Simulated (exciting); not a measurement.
Consider Ag2S, space group Cm.

```xyz
6
Lattice="3.5115 -2.3613 0.0000 3.5115 2.3613 0.0000 -0.0142 0.0000 7.4342" Properties=species:S:1:pos:R:3 pbc="T T T"
Ag    7.0042    0.0000    0.0071
Ag    2.7629    0.0000    5.5672
Ag    4.2252    0.0000    1.8681
Ag    7.0129    0.0000    3.7249
S     1.5239    0.0000    1.8642
S     5.4635    0.0000    5.5760
```

Absorber: atom 6, with 2 Ag at 2.41 Å, 2 Ag at 2.50 Å and 1 Ag at 2.70 Å (5-fold, site symmetry m). Method: exciting, all-electron LAPW+lo, LDA, exchange and screened direct term (singlet BSE), 4×4×2 shifted k points, 41 conduction bands, |G+q| up to 3 bohr⁻¹, full RPA screening with nempty = 75, Lorentzian half width 0.45 eV.

Q: Predict the S K near-edge structure at this level.

Bound core exciton? Undecided on this mesh: the first bright state (over 5 % of the brightest) lies at -0.06 eV from the Kohn–Sham onset and at -0.46 eV from the lowest bare transition of its own mesh. Maxima (height): 0.9 eV (1.00), 2.4 eV (0.80), 9.7 eV (0.31), 11.2 eV (0.38), 15.0 eV (0.21), 17.1 eV (0.19) and 18.8 eV (0.17).

Energy from the Kohn–Sham onset, core level to the lowest empty state found on the meshes used; Im ε in relative units:

```
E (eV)  Im ε
  -4.0  0.02
  -3.5  0.03
  -3.0  0.03
  -2.5  0.04
  -2.0  0.05
  -1.5  0.08
  -1.0  0.12
  -0.5  0.24
   0.0  0.51
   0.5  0.85
   1.0  0.99
   1.5  0.86
   2.0  0.78
   2.5  0.79
   3.0  0.67
   3.5  0.52
   4.0  0.38
   4.5  0.29
   5.0  0.25
   5.5  0.24
   6.0  0.23
   6.5  0.22
   7.0  0.20
   7.5  0.19
   8.0  0.21
   8.5  0.25
   9.0  0.29
   9.5  0.31
  10.0  0.30
  10.5  0.32
  11.0  0.37
  11.5  0.36
  12.0  0.34
  12.5  0.33
  13.0  0.28
  13.5  0.25
  14.0  0.19
  14.5  0.18
  15.0  0.21
  15.5  0.19
  16.0  0.18
  16.5  0.18
  17.0  0.19
  17.5  0.17
  18.0  0.15
  18.5  0.16
  19.0  0.17
```

With 32 k points the binding energies are rough, and fine structure above the first lines is partly noise of the mesh. The kernel cutoff is low for a compact core orbital, so the effect of exchange is a lower bound. The zero comes from the unshifted 4×4×2 ground-state mesh; it is exact only where the band minimum lies on that mesh. The structure is a Materials Project entry, computed there, and may be a hypothetical form.

Measured cost of this study's runs, whether or not they are used above (exciting, LDA, LAPW, Ag2S, 6 atoms, k-mesh 4×4×2), all on 4 MPI ranks of Intel Xeon 6975P-C (Granite Rapids), shared host:

| run | empty bands | runs | wall time |
| --- | --- | --- | --- |
| SCF | – | 2 | 66 to 70 s each |
| core-level BSE | 41 | 1 | 20 min |

Each time is that of one step. Some steps read the files of earlier runs, which need not all be listed here.

[Banner, clock and machine lines of the logs are left out without a mark of their own.]

[Logs are printed without paths, hosts, clocks, repeated set-up lines and the standing remarks that a program may print on its own settings, such as how far it seeks lower states.]

[Hosts, paths, dates, database ids (printed as entryN), source tags and the programs' standing remarks are cut or masked in the printed files.]
